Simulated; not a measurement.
## MgS: band edges against volume

How do the gap and the masses of MgS follow its volume? The cell was relaxed beforehand at this level; its volume lies 0.1 % under that of the starting entry.

Method: DFT r2SCAN, scalar-relativistic, plane waves, PAW; PAW set soft_1.

This is a report of a sequence of runs, with most program output left out.

**1. The starting structure**

The structure is cubic, space group F-43m (No. 216). The conventional cell has a = 5.665 Å, b = 5.665 Å, c = 5.665 Å, α = 90.00°, β = 90.00°, γ = 90.00°. Nearest to Mg lie 4 S at 2.45 Å. S has 4 Mg at 2.45 Å nearest. Farther neighbours and most contacts between anions are not listed.

**2. Tighter thresholds**

The runs that follow take small differences, which need a base closer to rest than an ordinary relaxation gives.

File input.yaml:

```yaml
crystal:
  lattice:
    - [0.0, 2.8323164917, 2.8323164917]
    - [2.8323164917, 0.0, 2.8323164917]
    - [2.8323164917, 2.8323164917, 0.0]
  atoms:
    - { symbol: Mg, position: [0.0, 0.0, 0.0] }
    - { symbol: S, position: [0.25, 0.25, 0.25] }
kpoints:
  mp_grid: { grid: [6, 6, 6] }
hamiltonian:
  xc: r2scan
  pseudopotentials: { kind: paw, paw: { folder: soft_1 } }
scf:
  occupations: { method: fixed }
output:
  forces: true
  stress: true
  eigenvalues: true
relax:
  adjacent_minimum: "off"
  f_tol: 0.001
  max_steps: 60
  cell: { stress_tol: 0.01 }
```

On the command line:

```bash
> dft run input.yaml --threads 4 --pin off --max-ram 9216MiB --backend cpu --events-out ev --progress --plain --runs-dir out
```

Wall time 1.9 s (4 threads of Arm Neoverse V2, shared host); peak memory 0.41 GiB; 6.4 s of CPU time.

Little changed from the start: no atom moved by 0.005 Å and no cell edge by 0.1 %.

Numbers from this step:

| Item | Value |
| --- | --- |
| free energy | -2835.5069 eV |
| pressure | -0.005755 GPa |
| energy per atom | -1417.7534 eV |
| volume per atom | 22.72 Å³/atom |
| VBM k | 0, 0, 0 |
| CBM k | 0, 0, 0 |
| gap on the ground-state mesh | 4.140 eV |
| direct gap on the ground-state mesh | 4.140 eV |

**3. Cell, V/V0 = 1**

A single point: the atoms stay put, and the electrons are solved self-consistently.

The unstrained member of the series.

input.yaml, the sections that differ from step 2:

```yaml
crystal:
  lattice:
    - [0.0, 2.832088895, 2.832088895]
    - [2.832088895, 0.0, 2.832088895]
    - [2.832088895, 2.832088895, 0.0]
  atoms:
    - { symbol: Mg, position: [0.0, 0.0, 0.0] }
    - { symbol: S, position: [0.25, 0.25, 0.25] }
scf:
  occupations: { method: gaussian, width: 0.02 }
# kpoints, hamiltonian, output: as in step 2
# relax: removed
```

The job ended after 0.74 s (4 threads; peak memory 0.39 GiB; 2.4 s of CPU time).

The pressure is -0.01 GPa.

The run ends at a pressure of -0.01 GPa.

**4. Band edges, V/V0 = 1**

The curvature is taken from levels at small steps around each extremum, in 13 directions and at two step lengths.

input.yaml, the sections that differ from step 3:

```yaml
scf:
  occupations: { method: gaussian, width: 0.01 }
  n_extra_bands: 8
output:
  eigenvalues: true
  eigenstates:
    kpoints:
      - [0.0, 0.0, 0.0]
      - [0.0, 0.003605928, 0.003605928]
      - [0.003605928, 0.0, 0.003605928]
      - [0.003605928, 0.003605928, 0.0]
      - [0.002549776, 0.002549776, 0.005099552]
      - [-0.002549776, 0.002549776, 0.0]
      - [0.002549776, 0.005099552, 0.002549776]
      - [-0.002549776, 0.0, 0.002549776]
      [... 151 more points cut here ...]
checkpoint:
  read: start.run
  write: ck
  compress: false
  write_wavefunctions: false
  write_every: 100000
# crystal, kpoints, hamiltonian: as in step 3
```

Elapsed: 3 s, on 4 threads; peak memory 0.39 GiB.

Principal masses from central differences at 0.008 and 0.03 1/Å; none where several bands meet, where no mass tensor could be fitted or where the gap at the point is too small for a parabola. Band extrema:

| band | point | k1 | k2 | k3 | valleys in the zone | degeneracy | E - E_VBM (eV) | direct gap there (eV) | m1 (m_e) | m2 (m_e) | m3 (m_e) | DOS mass of one valley (m_e) | conductivity mass (m_e) | non-parabolicity (1/eV) |
| --- | --- | --- | --- | --- | --- | --- | --- | --- | --- | --- | --- | --- | --- | --- |
| conduction | Γ | 0 | 0 | 0 | 1 | 1 | 4.14 | 4.14 | 0.274 | 0.274 | 0.274 | 0.274 | 0.274 | - |
| conduction | X | 0 | -0.5 | -0.5 | 3 | 1 | 4.318 | 5.362 | 0.386 | 0.386 | 0.584 | 0.443 | 0.435 | - |
| valence | Γ | 0 | 0 | 0 | 1 | 3 | 0 | 4.14 | - | - | - | - | - | - |

The gap is 4.140 eV. Spin–orbit coupling, left out, would remix the top valence bands.

**5. Cell, V/V0 = 0.98**

The volume is imposed; shape and ions relax where symmetry leaves them free.

The cell differs from the one that the last finished run ended in (a 4.005 → 3.978 Å, b 4.005 → 3.978 Å, c 4.005 → 3.978 Å).

input.yaml, the sections that differ from step 4:

```yaml
crystal:
  lattice:
    - [0.0, 2.8130810143, 2.8130810143]
    - [2.8130810143, 0.0, 2.8130810143]
    - [2.8130810143, 2.8130810143, 0.0]
  atoms:
    - { symbol: Mg, position: [0.0, 0.0, 0.0] }
    - { symbol: S, position: [0.25, 0.25, 0.25] }
scf:
  occupations: { method: gaussian, width: 0.02 }
output:
  forces: true
  stress: true
  eigenvalues: true
# kpoints, hamiltonian: as in step 4
# checkpoint: removed
```

Run time: 0.74 s. Hardware: 4 threads; peak memory 0.39 GiB.

The pressure is 1.25 GPa.

The run ends at a pressure of 1.25 GPa.

**6. Band edges, V/V0 = 0.98**

input.yaml, the sections that differ from step 5:

```yaml
scf:
  occupations: { method: gaussian, width: 0.01 }
  n_extra_bands: 8
output:
  eigenvalues: true
  eigenstates:
    kpoints:
      - [0.0, 0.0, 0.0]
      - [0.0, 0.003581726, 0.003581726]
      - [0.003581726, 0.0, 0.003581726]
      - [0.003581726, 0.003581726, 0.0]
      - [0.002532663, 0.002532663, 0.005065325]
      - [-0.002532663, 0.002532663, 0.0]
      - [0.002532663, 0.005065325, 0.002532663]
      - [-0.002532663, 0.0, 0.002532663]
      [... 151 more points cut here ...]
checkpoint:
  read: start.run
  write: ck
  compress: false
  write_wavefunctions: false
  write_every: 100000
# crystal, kpoints, hamiltonian: as in step 5
```

Run time: 3 s. Hardware: 4 threads; peak memory 0.39 GiB; 11 s of CPU time.

Principal masses from central differences at 0.008 and 0.03 1/Å; none where several bands meet, where no mass tensor could be fitted or where the gap at the point is too small for a parabola. Band extrema:

| band | point | k1 | k2 | k3 | valleys in the zone | degeneracy | E - E_VBM (eV) | direct gap there (eV) | m1 (m_e) | m2 (m_e) | m3 (m_e) | DOS mass of one valley (m_e) | conductivity mass (m_e) | non-parabolicity (1/eV) |
| --- | --- | --- | --- | --- | --- | --- | --- | --- | --- | --- | --- | --- | --- | --- |
| conduction | Γ | 0 | 0 | 0 | 1 | 1 | 4.248 | 4.248 | 0.275 | 0.275 | 0.275 | 0.275 | 0.275 | - |
| conduction | X | 0 | 0.5 | 0.5 | 3 | 1 | 4.304 | 5.372 | 0.383 | 0.383 | 0.578 | 0.439 | 0.432 | - |
| valence | Γ | 0 | 0 | 0 | 1 | 3 | 0 | 4.248 | - | - | - | - | - | - |

The gap is 4.248 eV, +108 meV against the first member of the series.

**7. Cell, V/V0 = 1.02**

The cell differs from the one that the last finished run ended in (a 3.978 → 4.032 Å, b 3.978 → 4.032 Å, c 3.978 → 4.032 Å).

input.yaml, the sections that differ from step 6:

```yaml
crystal:
  lattice:
    - [0.0, 2.8508449972, 2.8508449972]
    - [2.8508449972, 0.0, 2.8508449972]
    - [2.8508449972, 2.8508449972, 0.0]
  atoms:
    - { symbol: Mg, position: [0.0, 0.0, 0.0] }
    - { symbol: S, position: [0.25, 0.25, 0.25] }
scf:
  occupations: { method: gaussian, width: 0.02 }
output:
  forces: true
  stress: true
  eigenvalues: true
# kpoints, hamiltonian: as in step 6
# checkpoint: removed
```

Wall time 0.82 s (4 threads); peak memory 0.39 GiB; 2.6 s of CPU time.

The pressure is -1.14 GPa.

The run ends at a pressure of -1.14 GPa.

**8. Band edges, V/V0 = 1.02**

input.yaml, the sections that differ from step 7:

```yaml
scf:
  occupations: { method: gaussian, width: 0.01 }
  n_extra_bands: 8
output:
  eigenvalues: true
  eigenstates:
    kpoints:
      - [0.0, 0.0, 0.0]
      - [0.0, 0.003629809, 0.003629809]
      - [0.003629809, 0.0, 0.003629809]
      - [0.003629809, 0.003629809, 0.0]
      - [0.002566662, 0.002566662, 0.005133325]
      - [-0.002566662, 0.002566662, 0.0]
      - [0.002566662, 0.005133325, 0.002566662]
      - [-0.002566662, 0.0, 0.002566662]
      [... 151 more points cut here ...]
checkpoint:
  read: start.run
  write: ck
  compress: false
  write_wavefunctions: false
  write_every: 100000
# crystal, kpoints, hamiltonian: as in step 7
```

Run time: 3.7 s. Hardware: 4 threads; peak memory 0.4 GiB.

Principal masses from central differences at 0.008 and 0.03 1/Å; none where several bands meet, where no mass tensor could be fitted or where the gap at the point is too small for a parabola. Band extrema:

```
      band  point  k1   k2   k3  valleys in the zone  degeneracy  E - E_VBM (eV)  direct gap there (eV)  m1 (m_e)  m2 (m_e)  m3 (m_e)  DOS mass of one valley (m_e)  conductivity mass (m_e)  non-parabolicity (1/eV)
conduction      Γ   0    0    0                    1           1           4.036                  4.036     0.272     0.272     0.272                         0.272                    0.272                        -
conduction      X   0  0.5  0.5                    3           1            4.33                  5.352     0.389     0.389     0.591                         0.447                    0.439                        -
   valence      Γ   0    0    0                    1           3               0                  4.036         -         -         -                             -                        -                        -
```

The gap is 4.036 eV, -104 meV against the first member of the series.

**9. Cell, V/V0 = 0.96**

The cell differs from the one that the last finished run ended in (a 4.032 → 3.951 Å, b 4.032 → 3.951 Å, c 4.032 → 3.951 Å).

input.yaml, the sections that differ from step 8:

```yaml
crystal:
  lattice:
    - [0.0, 2.7938127314, 2.7938127314]
    - [2.7938127314, 0.0, 2.7938127314]
    - [2.7938127314, 2.7938127314, 0.0]
  atoms:
    - { symbol: Mg, position: [0.0, 0.0, 0.0] }
    - { symbol: S, position: [0.25, 0.25, 0.25] }
scf:
  occupations: { method: gaussian, width: 0.02 }
output:
  forces: true
  stress: true
  eigenvalues: true
# kpoints, hamiltonian: as in step 8
# checkpoint: removed
```

Elapsed: 0.74 s, on 4 threads; peak memory 0.39 GiB; 2.4 s of CPU time.

The pressure is 2.64 GPa.

The run ends at a pressure of 2.64 GPa.

**10. Band edges, V/V0 = 0.96**

input.yaml, the sections that differ from step 9:

```yaml
scf:
  occupations: { method: gaussian, width: 0.01 }
  n_extra_bands: 8
output:
  eigenvalues: true
  eigenstates:
    kpoints:
      - [0.0, 0.0, 0.0]
      - [0.0, 0.003557193, 0.003557193]
      - [0.003557193, 0.0, 0.003557193]
      - [0.003557193, 0.003557193, 0.0]
      - [0.002515315, 0.002515315, 0.00503063]
      - [-0.002515315, 0.002515315, 0.0]
      - [0.002515315, 0.00503063, 0.002515315]
      - [-0.002515315, 0.0, 0.002515315]
      [... 151 more points cut here ...]
checkpoint:
  read: start.run
  write: ck
  compress: false
  write_wavefunctions: false
  write_every: 100000
# crystal, kpoints, hamiltonian: as in step 9
```

It took 2.9 s on 4 threads; peak memory 0.39 GiB.

Principal masses from central differences at 0.008 and 0.03 1/Å; none where several bands meet, where no mass tensor could be fitted or where the gap at the point is too small for a parabola. Band extrema:

```csv
band,point,k1,k2,k3,valleys in the zone,degeneracy,E - E_VBM (eV),direct gap there (eV),m1 (m_e),m2 (m_e),m3 (m_e),DOS mass of one valley (m_e),conductivity mass (m_e),non-parabolicity (1/eV)
conduction,Γ,0,0,0,1,1,4.361,4.361,0.277,0.277,0.277,0.277,0.277,-
conduction,X,0,0.5,0.5,3,1,4.287,5.381,0.38,0.38,0.572,0.436,0.428,-
valence,Γ,0,0,0,1,3,0,4.361,-,-,-,-,-,-
```

The gap is 4.287 eV, +147 meV against the first member of the series.

**11. Cell, V/V0 = 1.04**

The cell differs from the one that the last finished run ended in (a 3.951 → 4.058 Å, b 3.951 → 4.058 Å, c 3.951 → 4.058 Å).

input.yaml, the sections that differ from step 10:

```yaml
crystal:
  lattice:
    - [0.0, 2.8693574965, 2.8693574965]
    - [2.8693574965, 0.0, 2.8693574965]
    - [2.8693574965, 2.8693574965, 0.0]
  atoms:
    - { symbol: Mg, position: [0.0, 0.0, 0.0] }
    - { symbol: S, position: [0.25, 0.25, 0.25] }
scf:
  occupations: { method: gaussian, width: 0.02 }
output:
  forces: true
  stress: true
  eigenvalues: true
# kpoints, hamiltonian: as in step 10
# checkpoint: removed
```

It took 0.82 s on 4 threads; peak memory 0.39 GiB.

The pressure is -2.17 GPa.

The run ends at a pressure of -2.17 GPa.

**12. Band edges, V/V0 = 1.04**

input.yaml, the sections that differ from step 11:

```yaml
scf:
  occupations: { method: gaussian, width: 0.01 }
  n_extra_bands: 8
output:
  eigenvalues: true
  eigenstates:
    kpoints:
      - [0.0, 0.0, 0.0]
      - [0.0, 0.003653379, 0.003653379]
      - [0.003653379, 0.0, 0.003653379]
      - [0.003653379, 0.003653379, 0.0]
      - [0.002583329, 0.002583329, 0.005166659]
      - [-0.002583329, 0.002583329, 0.0]
      - [0.002583329, 0.005166659, 0.002583329]
      - [-0.002583329, 0.0, 0.002583329]
      [... 151 more points cut here ...]
checkpoint:
  read: start.run
  write: ck
  compress: false
  write_wavefunctions: false
  write_every: 100000
# crystal, kpoints, hamiltonian: as in step 11
```

It took 3.7 s on 4 threads; peak memory 0.4 GiB.

Principal masses from central differences at 0.008 and 0.03 1/Å; none where several bands meet, where no mass tensor could be fitted or where the gap at the point is too small for a parabola. Band extrema:

| band | point | k1 | k2 | k3 | valleys in the zone | degeneracy | E - E_VBM (eV) | direct gap there (eV) | m1 (m_e) | m2 (m_e) | m3 (m_e) | DOS mass of one valley (m_e) | conductivity mass (m_e) | non-parabolicity (1/eV) |
| --- | --- | --- | --- | --- | --- | --- | --- | --- | --- | --- | --- | --- | --- | --- |
| conduction | Γ | 0 | 0 | 0 | 1 | 1 | 3.935 | 3.935 | 0.271 | 0.271 | 0.271 | 0.271 | 0.271 | - |
| conduction | X | 0 | 0.5 | 0.5 | 3 | 1 | 4.341 | 5.34 | 0.392 | 0.392 | 0.598 | 0.451 | 0.443 | - |
| valence | Γ | 0 | 0 | 0 | 1 | 3 | 0 | 3.935 | - | - | - | - | - | - |

The gap is 3.935 eV, -205 meV against the first member of the series.

**13. Cell, V/V0 = 0.94**

The cell differs from the one that the last finished run ended in (a 4.058 → 3.923 Å, b 4.058 → 3.923 Å, c 4.058 → 3.923 Å).

input.yaml, the sections that differ from step 12:

```yaml
crystal:
  lattice:
    - [0.0, 2.7742749402, 2.7742749402]
    - [2.7742749402, 0.0, 2.7742749402]
    - [2.7742749402, 2.7742749402, 0.0]
  atoms:
    - { symbol: Mg, position: [0.0, 0.0, 0.0] }
    - { symbol: S, position: [0.25, 0.25, 0.25] }
scf:
  occupations: { method: gaussian, width: 0.02 }
output:
  forces: true
  stress: true
  eigenvalues: true
# kpoints, hamiltonian: as in step 12
# checkpoint: removed
```

Elapsed: 0.75 s, on 4 threads; peak memory 0.39 GiB; 2.4 s of CPU time.

The pressure is 4.19 GPa.

The run ends at a pressure of 4.19 GPa.

**14. Band edges, V/V0 = 0.94**

input.yaml, the sections that differ from step 13:

```yaml
scf:
  occupations: { method: gaussian, width: 0.01 }
  n_extra_bands: 8
output:
  eigenvalues: true
  eigenstates:
    kpoints:
      - [0.0, 0.0, 0.0]
      - [0.0, 0.003532317, 0.003532317]
      - [0.003532317, 0.0, 0.003532317]
      - [0.003532317, 0.003532317, 0.0]
      - [0.002497725, 0.002497725, 0.00499545]
      - [-0.002497725, 0.002497725, 0.0]
      - [0.002497725, 0.00499545, 0.002497725]
      - [-0.002497725, 0.0, 0.002497725]
      [... 151 more points cut here ...]
checkpoint:
  read: start.run
  write: ck
  compress: false
  write_wavefunctions: false
  write_every: 100000
# crystal, kpoints, hamiltonian: as in step 13
```

Wall time 3 s (4 threads); peak memory 0.39 GiB; 11 s of CPU time.

Principal masses from central differences at 0.008 and 0.03 1/Å; none where several bands meet, where no mass tensor could be fitted or where the gap at the point is too small for a parabola. Band extrema:

```
      band  point  k1   k2   k3  valleys in the zone  degeneracy  E - E_VBM (eV)  direct gap there (eV)  m1 (m_e)  m2 (m_e)  m3 (m_e)  DOS mass of one valley (m_e)  conductivity mass (m_e)  non-parabolicity (1/eV)
conduction      Γ   0    0    0                    1           1           4.477                  4.477     0.279     0.279     0.279                         0.279                    0.279                        -
conduction      X   0  0.5  0.5                    3           1           4.269                  5.388     0.377     0.377     0.567                         0.432                    0.424                        -
   valence      Γ   0    0    0                    1           3               0                  4.477         -         -         -                             -                        -                        -
```

The gap is 4.269 eV, +129 meV against the first member of the series.

**15. Cell, V/V0 = 1.06**

The cell differs from the one that the last finished run ended in (a 3.923 → 4.084 Å, b 3.923 → 4.084 Å, c 3.923 → 4.084 Å).

input.yaml, the sections that differ from step 14:

```yaml
crystal:
  lattice:
    - [0.0, 2.8876341516, 2.8876341516]
    - [2.8876341516, 0.0, 2.8876341516]
    - [2.8876341516, 2.8876341516, 0.0]
  atoms:
    - { symbol: Mg, position: [0.0, 0.0, 0.0] }
    - { symbol: S, position: [0.25, 0.25, 0.25] }
scf:
  occupations: { method: gaussian, width: 0.02 }
output:
  forces: true
  stress: true
  eigenvalues: true
# kpoints, hamiltonian: as in step 14
# checkpoint: removed
```

Wall time 0.83 s (4 threads); peak memory 0.4 GiB.

The pressure is -3.11 GPa.

The run ends at a pressure of -3.11 GPa.

**16. Band edges, V/V0 = 1.06**

input.yaml, the sections that differ from step 15:

```yaml
scf:
  occupations: { method: gaussian, width: 0.01 }
  n_extra_bands: 8
output:
  eigenvalues: true
  eigenstates:
    kpoints:
      - [0.0, 0.0, 0.0]
      - [0.0, 0.00367665, 0.00367665]
      - [0.00367665, 0.0, 0.00367665]
      - [0.00367665, 0.00367665, 0.0]
      - [0.002599784, 0.002599784, 0.005199568]
      - [-0.002599784, 0.002599784, 0.0]
      - [0.002599784, 0.005199568, 0.002599784]
      - [-0.002599784, 0.0, 0.002599784]
      [... 151 more points cut here ...]
checkpoint:
  read: start.run
  write: ck
  compress: false
  write_wavefunctions: false
  write_every: 100000
# crystal, kpoints, hamiltonian: as in step 15
```

It took 3.7 s on 4 threads; peak memory 0.4 GiB; 14 s of CPU time.

Principal masses from central differences at 0.008 and 0.03 1/Å; none where several bands meet, where no mass tensor could be fitted or where the gap at the point is too small for a parabola. Band extrema:

| band | point | k1 | k2 | k3 | valleys in the zone | degeneracy | E - E_VBM (eV) | direct gap there (eV) | m1 (m_e) | m2 (m_e) | m3 (m_e) | DOS mass of one valley (m_e) | conductivity mass (m_e) | non-parabolicity (1/eV) |
| --- | --- | --- | --- | --- | --- | --- | --- | --- | --- | --- | --- | --- | --- | --- |
| conduction | Γ | 0 | 0 | 0 | 1 | 1 | 3.838 | 3.838 | 0.27 | 0.27 | 0.27 | 0.27 | 0.27 | - |
| conduction | X | 0 | 0.5 | 0.5 | 3 | 1 | 4.351 | 5.328 | 0.394 | 0.394 | 0.605 | 0.455 | 0.446 | - |
| valence | Γ | 0 | 0 | 0 | 1 | 3 | 0 | 3.838 | - | - | - | - | - | - |

The gap is 3.838 eV, -303 meV against the first member of the series.

[end of part 1 of 2]

[Launcher and loader lines and one remark on files are left out of these logs.]

[Logs are printed without paths, hosts, clocks, repeated set-up lines and the standing remarks that a program may print on its own settings, such as how far it seeks lower states.]

[Hosts, paths, dates, database ids (printed as entryN), source tags and the programs' standing remarks are cut or masked in the printed files.]
